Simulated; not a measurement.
## Charge state +2 of B_i (6-fold void) in BP (F-43m)

One charge state (+2) of a self-interstitial in BP (F-43m), run in a cell of 54 host atoms with 1 B put in.

Calculated with an electronic-structure code; plane-wave PAW DFT, r2SCAN; relaxation and single points of a defect supercell at fixed charge in a uniform background.

## (1) Starting point

The cell holds 55 atoms: 28 B and 27 P. Its edges and angles: a = 9.623 Å, b = 9.623 Å, c = 9.623 Å, α = 60.0°, β = 60.0°, γ = 60.0°. It derives from BP (space group F-43m). Nearest the centre at fractional (0.792, 0.125, 0.292): B55 at 0.00 Å, P38 at 1.88 Å, B3 at 1.88 Å, B45 at 1.88 Å, P50 at 1.88 Å, P20 at 1.88 Å, B39 at 1.88 Å, P52 at 2.95 Å. The cell carries charge +2.

As a file:

```xyz
55
Lattice="0.0000 6.8046 6.8046 6.8046 0.0000 6.8046 6.8046 6.8046 0.0000" Properties=species:S:1:pos:R:3 pbc="T T T"
B     0.0000    0.0000    0.0000
P     3.4023    3.4023    3.4023
B     2.2682    2.2682    0.0000
P     5.6705    5.6705    3.4023
B     4.5364    4.5364    0.0000
P     7.9386    7.9386    3.4023
B     2.2682    0.0000    2.2682
P     5.6705    3.4023    5.6705
B     4.5364    2.2682    2.2682
P     7.9386    5.6705    5.6705
B     6.8046    4.5364    2.2682
P    10.2068    7.9386    5.6705
B     4.5364    0.0000    4.5364
P     7.9386    3.4023    7.9386
B     6.8046    2.2682    4.5364
P    10.2068    5.6705    7.9386
B     9.0727    4.5364    4.5364
P    12.4750    7.9386    7.9386
B     0.0000    2.2682    2.2682
P     3.4023    5.6705    5.6705
B     2.2682    4.5364    2.2682
P     5.6705    7.9386    5.6705
B     4.5364    6.8046    2.2682
P     7.9386   10.2068    5.6705
B     2.2682    2.2682    4.5364
P     5.6705    5.6705    7.9386
B     4.5364    4.5364    4.5364
P     7.9386    7.9386    7.9386
B     6.8046    6.8046    4.5364
P    10.2068   10.2068    7.9386
B     4.5364    2.2682    6.8046
P     7.9386    5.6705   10.2068
B     6.8046    4.5364    6.8046
P    10.2068    7.9386   10.2068
B     9.0727    6.8046    6.8046
P    12.4750   10.2068   10.2068
B     0.0000    4.5364    4.5364
P     3.4023    7.9386    7.9386
B     2.2682    6.8046    4.5364
P     5.6705   10.2068    7.9386
B     4.5364    9.0727    4.5364
P     7.9386   12.4750    7.9386
B     2.2682    4.5364    6.8046
P     5.6705    7.9386   10.2068
B     4.5364    6.8046    6.8046
P     7.9386   10.2068   10.2068
B     6.8046    9.0727    6.8046
P    10.2068   12.4750   10.2068
B     4.5364    4.5364    9.0727
P     7.9386    7.9386   12.4750
B     6.8046    6.8046    9.0727
P    10.2068   10.2068   12.4750
B     9.0727    9.0727    9.0727
P    12.4750   12.4750   12.4750
B     2.8352    7.3716    6.2375
```

Screening for the image-charge correction: ε∞ = 9.31, ε0 = 9.42, computed on the host (DFPT, PBEsol, on the r2SCAN cell), and a cell off the functional's own equilibrium shifts the ionic part.

The cell's shortest repeat is 9.6 Å.

Spin is on, and the cell's moment is fixed at 1 μB.

## (2) Geometry, r2SCAN

Random displacements of about 0.05 Å break the site symmetry at the start, so that the relaxation can reach a distorted minimum if there is one. Forces are taken on a 2×2×2 shifted mesh. The cell holds 2 electrons fewer than the neutral one, with a uniform background that keeps it neutral on the whole. The electron count is odd, so at least one spin is unpaired; this run locks the moment at 1 μB.

Contents of qp2_M1.relax/input.yaml:

```yaml
crystal:
  lattice:
    - [0.0, 2.26818541, 2.26818541]
    - [2.26818541, 0.0, 2.26818541]
    - [2.26818541, 2.26818541, 0.0]
  atoms:
    - { symbol: B, position: [0.0, 0.0, 0.0] }
    - { symbol: P, position: [0.75, 0.75, 0.75] }
  supercell: [3, 3, 3]
  defects:
    - { interstitial: { symbol: B, position: [0.791667, 0.125, 0.291667] } }
total_charge: 2
basis:
  ecutwfc: 500
  xc_grid: 2
hamiltonian:
  xc: r2scan
  pseudopotentials: { kind: paw, paw: { folder: soft_1 } }
kpoints:
  mp_grid: { grid: [2, 2, 2], shift: [0.5, 0.5, 0.5] }
magnetization:
  spin_polarized: true
  initial_magnetization: 1
  spin_locking: { lock_magnetization: hard }
scf:
  occupations: { method: fixed }
  max_iter: 80
output:
  forces: true
  charged_corrections: { epsilon: 9.31, static_epsilon: 9.42 }
relax:
  f_tol: 0.02
  max_steps: 80
  random_displacement: { amplitude: 0.05, seed: 1398 }
checkpoint:
  write: "../qp2_M1.relax.run"
  compress: false
  write_wavefunctions: true
  write_every: 100000
```

Started as:

```sh
dft run input.yaml --threads 4 --pin off --max-ram 7536MiB --backend cpu --events-out ev --progress --plain --runs-dir out
```

Numbers of over 12 decimals in the logs are rounded to 6 here.

Output:

```text
[... repeated set-up lines and file paths are left out, and long positions are rounded to six places ...]
Warning: This run holds its total moment fixed (magnetization.spin_locking.lock_magnetization: hard) and mixes its density by anderson or broyden (scf.mixing.algorithm, typed or taken by auto). [...]
Engine: dft, x86_64-unknown-linux-gnu
Pseudopotentials: kind: paw
Pseudopotential: B, paw, valence charge 3, recommended cutoff 500 eV (meta_gga), soft_1/B.paw
Pseudopotential: P, paw, valence charge 5, recommended cutoff 500 eV (meta_gga), soft_1/P.paw
Functional definition: r2SCAN
  parameter k0 = 0.174
  parameter k1 = 0.065
  parameter a1 = 4.9479
  exchange = r2scan_x(k0 = k0, k1 = k1, a1 = a1)
  correlation = r2scan_c
Crystal: 55 atoms, lattice volume = 630.129 Å³
Basis set: ecut = 500 eV, 16049 PW (Γ), exchange–correlation on 144×144×144 points (8 copies of the dense FFT grid, shifted against one another)
Bands: 164, of which v1, the nominal top of the filled ones, is band 109 counted from 1 (108 counted from 0)
Symmetry: 1 space group operations
k-points: 4 of 8 (time reversal used)
Non-local potential: B, projectors of the file, l = 0: 2, l = 1: 2, l = 2: 1
Non-local potential: P, projectors of the file, l = 0: 2, l = 1: 2, l = 2: 1
PAW form: soft (Blöchl's): semilocal exchange-correlation on the pseudo side does not see the compensation charge
PAW frozen core: B, regenerated for the run's functional (the file was generated under x = pbe(κ = 0.804, μ = 0.219515), c = pbe(β = 0.066725))
PAW frozen core: P, regenerated for the run's functional (the file was generated under x = pbe(κ = 0.804, μ = 0.219515), c = pbe(β = 0.066725))
PAW one-centre angular grid: B, 302 points (default); XC on 223 of its mesh's 2233 points in the sphere
PAW one-centre angular grid: P, 302 points (default); XC on 160 Gauss nodes
Initial density: superposition of atomic densities (chi_scale 0.1, normalization cell)
Starting moments: Σ|m| = 1 μB on 55 of 55 sites
Initial wavefunctions: pseudopotential atomic-orbital guess
Functional: x = r2scan, c = r2scan; τ floored in thin density (d = 2e-4 eV/Å³)
SCF iter   1: F=—  HF=-24928.794437 eV  |F-HF|=—  |Δ(HF+E_count)|=         —  Δρ=4.28e-2 (↑4.28e-2 ↓4.24e-2)  dr2=4.97e1  dr2_τ=1.42e0  dr2_m=4.75e-2  M=1.000 μB ∫|m|=1.001 μB  β_m=1.20  ethr=3.10e-3  ⟨swp⟩=5.4  Hψ=4777  notcnv=0  defer=418
preconditioner: auto → Resta (q_TF=auto, 2.284 Å⁻¹)  ε∞=4.5  [insulator: Δε(μ)=0.151 eV  Ē_g=11.675 eV  n_scr=136 (ndim 8)  ℏωp=21.8 eV  f_vac=0.000  ε∞_Penn≈4.5]
spin=Collinear: Resta preconditioning applied to the charge; magnetization (m = ρ↑ − ρ↓) channel mixes plain (no charge-response kernel on spin).
SCF iter   2: F=—  HF=-24922.145244 eV  |F-HF|=—  |Δ(HF+E_count)|=    6.65e0  Δρ=2.97e-2 (↑2.96e-2 ↓2.97e-2)  dr2=2.29e1  dr2_τ=4.84e-2  dr2_m=8.33e-3  M=1.000 μB ∫|m|=1.104 μB  β_m=1.20  ethr=3.10e-3  ⟨swp⟩=2.5  Hψ=2214  notcnv=0  defer=422  κ⁻¹=1.0e0(r=1)
SCF iter   3: F=—  HF=-24918.683460 eV  |F-HF|=—  |Δ(HF+E_count)|=    3.46e0  Δρ=1.05e-2 (↑1.05e-2 ↓1.04e-2)  dr2=2.57e0  dr2_τ=1.07e-2  dr2_m=8.20e-3  M=1.000 μB ∫|m|=1.247 μB  β_m=1.20  ethr=3.10e-3  ⟨swp⟩=3.1  Hψ=1825  notcnv=0  defer=427  κ⁻¹=6.5e-2(r=2)
SCF iter   4: F=—  HF=-24918.635683 eV  |F-HF|=—  |Δ(HF+E_count)|=   4.78e-2  Δρ=5.12e-3 (↑5.12e-3 ↓5.09e-3)  dr2=6.98e-1  dr2_τ=1.99e-3  dr2_m=3.14e-4  M=1.000 μB ∫|m|=1.193 μB  β_m=1.20  ethr=1.19e-3  ⟨swp⟩=3.5  Hψ=1887  notcnv=0  defer=427  κ⁻¹=7.6e-3(r=3)
SCF iter   5: F=—  HF=-24918.600251 eV  |F-HF|=—  |Δ(HF+E_count)|=   3.54e-2  Δρ=1.12e-3 (↑1.12e-3 ↓1.06e-3)  dr2=2.16e-2  dr2_τ=4.71e-4  dr2_m=9.97e-4  M=1.000 μB ∫|m|=1.143 μB  β_m=1.20  ethr=3.21e-4  ⟨swp⟩=3.5  Hψ=1893  notcnv=0  defer=428  κ⁻¹=6.5e-4(r=4)
SCF iter   6: F=—  HF=-24918.611336 eV  |F-HF|=—  |Δ(HF+E_count)|=   1.11e-2  Δρ=7.37e-4 (↑7.37e-4 ↓7.27e-4)  dr2=7.33e-3  dr2_τ=1.93e-4  dr2_m=6.08e-5  M=1.000 μB ∫|m|=1.162 μB  β_m=1.20  ethr=9.97e-6  ⟨swp⟩=3.5  Hψ=1933  notcnv=0  defer=428  κ⁻¹=9.2e-5(r=5)
SCF iter   7: F=—  HF=-24918.614108 eV  |F-HF|=—  |Δ(HF+E_count)|=   2.77e-3  Δρ=3.53e-4 (↑3.46e-4 ↓3.53e-4)  dr2=1.46e-3  dr2_τ=4.67e-5  dr2_m=4.24e-5  M=1.000 μB ∫|m|=1.171 μB  β_m=1.20  ethr=3.38e-6  ⟨swp⟩=3.0  Hψ=2108  notcnv=0  defer=428  κ⁻¹=4.9e-5(r=6)
SCF iter   8: F=—  HF=-24918.615236 eV  |F-HF|=—  |Δ(HF+E_count)|=   1.13e-3  Δρ=1.25e-4 (↑1.03e-4 ↓1.25e-4)  dr2=2.39e-4  dr2_τ=2.63e-6  dr2_m=1.14e-5  M=1.000 μB ∫|m|=1.169 μB  β_m=1.20  ethr=6.74e-7  ⟨swp⟩=2.0  Hψ=1781  notcnv=0  defer=428  κ⁻¹=4.9e-6(r=7)
SCF iter   9: F=—  HF=-24918.615329 eV  |F-HF|=—  |Δ(HF+E_count)|=   9.22e-5  Δρ=6.04e-5 (↑5.51e-5 ↓6.04e-5)  dr2=5.95e-5  dr2_τ=4.33e-7  dr2_m=1.93e-6  M=1.000 μB ∫|m|=1.166 μB  β_m=1.20  ethr=1.10e-7  ⟨swp⟩=2.5  Hψ=1777  notcnv=0  defer=428  κ⁻¹=2.2e-6(r=8)
SCF iter  10: F=—  HF=-24918.615353 eV  |F-HF|=—  |Δ(HF+E_count)|=   2.47e-5  Δρ=1.28e-5 (↑1.27e-5 ↓1.28e-5)  dr2=2.91e-6  dr2_τ=1.15e-7  dr2_m=1.43e-7  M=1.000 μB ∫|m|=1.165 μB  β_m=1.20  ethr=4.61e-9  ⟨swp⟩=3.0  Hψ=4414  notcnv=0  κ⁻¹=1.7e-7(r=8)
SCF iter  11: F=-24918.615352 eV  HF=-24918.615353 eV  |F-HF|=8.13e-7  |Δ(HF+E_count)|=   5.67e-7  Δρ=7.19e-6 (↑6.52e-6 ↓7.19e-6)  dr2=8.56e-7  dr2_τ=5.42e-8  dr2_m=3.29e-8  M=1.000 μB ∫|m|=1.165 μB  ethr=1.34e-9  ⟨swp⟩=3.5  Hψ=3088  notcnv=0
SCF 1 converged in 11 iterations: F = -24918.615352 eV  dr2 = 8.56e-7
  greatest PAW one-centre occupation: 0.766 electrons in one spin orbital (limit 2), on the P atom at site 33 (counted from 0), in its partial waves of l = 0
relax step   1: F+E_penalty+E_count = -24918.61535192 eV  Δ(F+E_penalty+E_count) = +0.000e0 eV  max|allowed force component| = 3.900e0 eV/Å  Δτ_max = 0.0000 Å  (11 SCF iters, dr2 threshold 1.00e-5 eV, accepted)
[... the SCF cycles and remarks between the steps are left out from here to the last step ...]
relax step   2: F+E_penalty+E_count = -24920.37633071 eV  Δ(F+E_penalty+E_count) = -1.761e0 eV  max|allowed force component| = 1.772e0 eV/Å  Δτ_max = 0.0943 Å  (7 SCF iters, dr2 threshold 1.00e-4 eV, accepted)
relax step   3: F+E_penalty+E_count = -24920.80869541 eV  Δ(F+E_penalty+E_count) = -4.324e-1 eV  max|allowed force component| = 2.337e-1 eV/Å  Δτ_max = 0.2000 Å  (8 SCF iters, dr2 threshold 1.00e-4 eV, accepted)
relax step   4: F+E_penalty+E_count = -24920.81327145 eV  Δ(F+E_penalty+E_count) = -4.576e-3 eV  max|allowed force component| = 2.135e-1 eV/Å  Δτ_max = 0.0835 Å  (9 SCF iters, dr2 threshold 3.41e-6 eV, accepted)
relax step   5: F+E_penalty+E_count = -24920.82957355 eV  Δ(F+E_penalty+E_count) = -1.630e-2 eV  max|allowed force component| = 1.334e-2 eV/Å  Δτ_max = 0.0446 Å  (9 SCF iters, dr2 threshold 2.85e-6 eV, accepted)
iter 1 solved again at ethr=2.08e-11 eV; its pass at ethr=3.10e-3 eV (dr2=4.52e-8 eV) is discarded
SCF iter   1: F=—  HF=-24920.829574 eV  |F-HF|=—  |Δ(HF+E_count)|=         —  Δρ=1.63e-6 (↑1.63e-6 ↓1.59e-6)  dr2=4.52e-8  dr2_τ=4.34e-10  dr2_m=1.57e-9  M=1.000 μB ∫|m|=1.179 μB  β_m=1.20  ethr=2.08e-11  ⟨swp⟩=1.0  Hψ=3088  notcnv=0  defer=428
SCF iter   2: F=-24920.829574 eV  HF=-24920.829574 eV  |F-HF|=1.43e-8  |Δ(HF+E_count)|=   1.80e-8  Δρ=1.21e-6 (↑1.21e-6 ↓1.16e-6)  dr2=2.55e-8  dr2_τ=1.71e-10  dr2_m=1.70e-10  M=1.000 μB ∫|m|=1.179 μB  ethr=2.08e-11  ⟨swp⟩=1.9  Hψ=3135  notcnv=0
SCF 6 converged in 2 iterations: F = -24920.829574 eV  dr2 = 2.55e-8
relax step   6: F+E_penalty+E_count = -24920.82957355 eV  Δ(F+E_penalty+E_count) = -7.894e-9 eV  max|allowed force component| = 1.335e-2 eV/Å  Δτ_max = 0.0000 Å  (2 SCF iters, accepted)
NSCF: frozen V_eff on 4 k-points
the band table was solved once a step of the walk had ended and its energy, with any forces and stress, was formed, with the checks that follow a solve (8198 applications of the Hamiltonian). They found nothing against the state; [...]
iter 1 solved again at ethr=1.17e-11 eV; its pass at ethr=3.10e-3 eV (dr2=2.55e-8 eV) is discarded
SCF iter   1: F=—  HF=-24920.829574 eV  |F-HF|=—  |Δ(HF+E_count)|=         —  Δρ=1.21e-6 (↑1.21e-6 ↓1.16e-6)  dr2=2.55e-8  dr2_τ=1.71e-10  dr2_m=1.72e-10  M=1.000 μB ∫|m|=1.179 μB  β_m=1.20  ethr=1.17e-11  ⟨swp⟩=1.0  Hψ=3656  notcnv=0
SCF iter   2: F=-24920.829574 eV  HF=-24920.829574 eV  |F-HF|=9.14e-9  |Δ(HF+E_count)|=   7.62e-9  Δρ=9.22e-7 (↑9.22e-7 ↓8.93e-7)  dr2=1.50e-8  dr2_τ=9.67e-11  dr2_m=3.18e-11  M=1.000 μB ∫|m|=1.179 μB  ethr=1.17e-11  ⟨swp⟩=2.6  Hψ=2283  notcnv=0
SCF 7 converged in 2 iterations: F = -24920.829574 eV  dr2 = 1.50e-8
NSCF: frozen V_eff on 4 k-points
the band table was solved once a step of the walk had ended and its energy, with any forces and stress, was formed, with the checks that follow a solve (4909 applications of the Hamiltonian). They found nothing against the state; [...]
SCF converged after 2 iterations
Stability not checked: this state was not tested for a lower state beside it, because the mixer in use, unlike msr1, does not test its closes by its own steps (another_mixer; see scf.mixing.algorithm and scf.lower_state_search)
Magnetization: 1.0000 μB (109.0000 up, 108.0000 down)
Absolute magnetization: 1.1822 μB (∫|ρ↑−ρ↓|, with the PAW one-centre terms)
Spin contamination: 0.0106 ħ² per cell (⟨S²⟩ above its minimum at these occupations)
Per-site moments (μB) at R_I (Å): [(0.010014, 0.798174), (-0.000672833, 0.806759), (0.00153619, 0.761994), [... 52 left out ...]
Free energy (F): -24920.829574 eV
Harris-Foulkes:  -24920.829574 eV  (|F-HF|=9.14e-9)
Internal energy: -24920.829574 eV  (E = F + TS)
E sigma→0 (E₀):  -24920.829574 eV
Fermi energy:    9.237345 (↑ 9.237345, ↓ 9.129580) eV
--- Per-component energies (eV) ---
  E_band       = 529.116562
  E_kinetic    = 3281.194800
  E_local      = -1642.666236  (includes V_loc(G=0)·N_el)
  E_nonlocal   = 1050.721131
  E_hartree    = 470.228030
  E_xc         = -2753.192701
  E_vxc        = -2957.496686  (∫ρ·V_xc dr)
  E_paw        = -17509.824875  (= ΣΔE_a)
  E_vpaw       = -277.252334  (= ΣTr[D̂ρ^β])
  E_aug_tail   = 0.000008  (compensation charges beyond the density's cutoff)
  E_vtau       = 134.159745  (kinetic-family band-sum trace: ∫τ·v_τ [+ j·A + Jᵃ·Aᵃ] dr)
  E_ewald      = -7814.320609
  E_core_change = -2.969123  (= ΣΔE_core)
  E_smearing   = -0.000000  (= −TS)
  E_closure    = 0.000000  (closes the sum)
  E_deformation_potential = 32.924295  (in the stress; not in F)
  Σ components = -24920.829574   (vs F -24920.829574, Δ=0.00e0)
--- Forces (eV/Å), atoms counted from 1 ---
  atom   1  B     -0.00242772    -0.00390372     0.00436156
  atom   2  P     -0.00796217     0.00318311     0.00066951
  atom   3  B      0.00752078     0.00997408    -0.00920996
  [... 16 atoms left out ...]
  atom  20  P     -0.00166250    -0.01287183    -0.00449956
  [... 1 atom left out ...]
  atom  22  P      0.00075409     0.00898316    -0.01012474
  [... 15 atoms left out ...]
  atom  38  P     -0.00068620    -0.00688740     0.01205542
  atom  39  B     -0.00168504     0.00605223    -0.00400120
  [... 1 atom left out ...]
  atom  41  B      0.01085611     0.00738065    -0.00785717
  [... 3 atoms left out ...]
  atom  45  B      0.01326419     0.00329203    -0.00831524
  [... 4 atoms left out ...]
  atom  50  P     -0.01043038     0.00144432    -0.00949720
  [... 1 atom left out ...]
  atom  52  P      0.00239464     0.00300743    -0.00701649
  [... 2 atoms left out ...]
  atom  55  B      0.00017403     0.00118212     0.00686855
  max |Σ_I F_I| component: 2.86e-3 eV/Å
--- Charged-cell corrections in eV (Makov–Payne, q = +2.000 e, ε = 9.420) ---
  F (periodic)     = -24920.829574  (uncorrected; the corrections below are reported, never added to it)
  E_corr1          = +1.029977  (monopole, q²α_M/2εL)
  F Makov-Payne    = -24919.799597  (F + E_corr1; no measured alignment; for a localised charge, not one spread in a band: unchecked)
  no potential alignment in this run, which stands beside a crystal: run the host's input off dft write-host-input, and read the two finished runs by dft place-levels (neither reads a slab, a wire or a sheet, whose cell leaves a vacuum)
--- Band table (eV; the first three rows and the last of 8) ---
  k-point 0 ↑: bands = ["-7.3982", "-6.2417", "-5.5962", "-5.3941", [... 156 left out ...] "15.5878", "15.7342", "16.2677", "16.5201"]
  k-point 1 ↑: bands = ["-7.3064", "-6.2157", "-5.9514", "-5.6018", [... 156 left out ...] "15.7574", "15.7957", "15.8806", "15.9072"]
  [... further k-points left out ...]
--- Relaxed structure (6 steps of the walk, 6 accepted, 0 SCFs on fresh bases) ---
  F+E_penalty+E_count = -24920.82957355 eV   max|allowed force component| = 1.335e-2 eV/Å
  atoms:
    - { symbol: B, position: [0.002786, 0.001684, -0.006692] }
    - { symbol: P, position: [0.250695, 0.250047, 0.249185] }
    - { symbol: B, position: [-0.004080, -0.000441, 0.339446] }
    [... 16 atoms left out ...]
    - { symbol: P, position: [0.578445, 0.258055, 0.239523] }
    [... 1 atom left out ...]
    - { symbol: P, position: [0.581278, 0.248645, 0.589458] }
    [... 15 atoms left out ...]
    - { symbol: P, position: [0.924665, 0.258336, 0.239385] }
    - { symbol: B, position: [0.665619, -0.000448, 0.339335] }
    [... 1 atom left out ...]
    - { symbol: B, position: [0.665034, -0.001174, 0.671676] }
    [... 3 atoms left out ...]
    - { symbol: B, position: [0.665832, 0.329611, 0.339455] }
    [... 4 atoms left out ...]
    - { symbol: P, position: [0.924255, 0.912327, 0.239452] }
    [... 1 atom left out ...]
    - { symbol: P, position: [0.914824, 0.915082, 0.589468] }
    [... 2 atoms left out ...]
    - { symbol: B, position: [0.785560, 0.119330, 0.310584] }
```

Wall time 6.7 min (4 threads of Intel Xeon Platinum 8259CL at 2.50GHz (Skylake/Cascade Lake), shared host); peak memory 3.6 GiB.

Step by step:

```csv
step,energy less that of the first step (eV),largest force component (eV/Å)
1,0.0000,3.9005
2,-1.7610,1.7715
3,-2.1933,0.2337
4,-2.1979,0.2135
5,-2.2142,0.0133
6,-2.2142,0.0133
```

The atoms that moved most (Å, from the sites as typed, ahead of the random displacement, the mean shift of all atoms taken out):

```csv
atom,dx,dy,dz,length
B55,0.085,0.086,-0.083,0.146
P38,-0.020,-0.019,0.109,0.112
P50,-0.106,-0.022,0.020,0.110
P20,-0.021,-0.106,0.019,0.110
B7,-0.028,-0.028,0.040,0.056
B1,-0.039,-0.028,0.028,0.056
B43,-0.028,-0.038,0.028,0.055
B9,0.036,0.035,0.008,0.051
```

The largest force component ends at 0.0133 eV/Å, within the tolerance of 0.02 eV/Å. The energy fell by 2.21 eV, counted from the randomly displaced start.

Neighbours of B55 at the end:

```csv
atom,distance (Å)
B45,1.847
B3,1.847
B39,1.852
P38,2.002
P50,2.002
P20,2.003
B41,2.837
P52,2.869
P22,2.869
P34,2.871
```

(Continued in part 2 of 2.)

[Logs are printed without paths, hosts, clocks, repeated set-up lines and the standing remarks that a program may print on its own settings, such as how far it seeks lower states.]

[Hosts, paths, dates, database ids (printed as entryN), source tags and the programs' standing remarks are cut or masked in the printed files.]

[A defect's name tells the site on which it was built; relaxed atoms can leave that site.]

[For some hosts the program warned that the k-mesh of the response run may be too coarse for force constants and the static dielectric constant; such warnings are not shown here.]
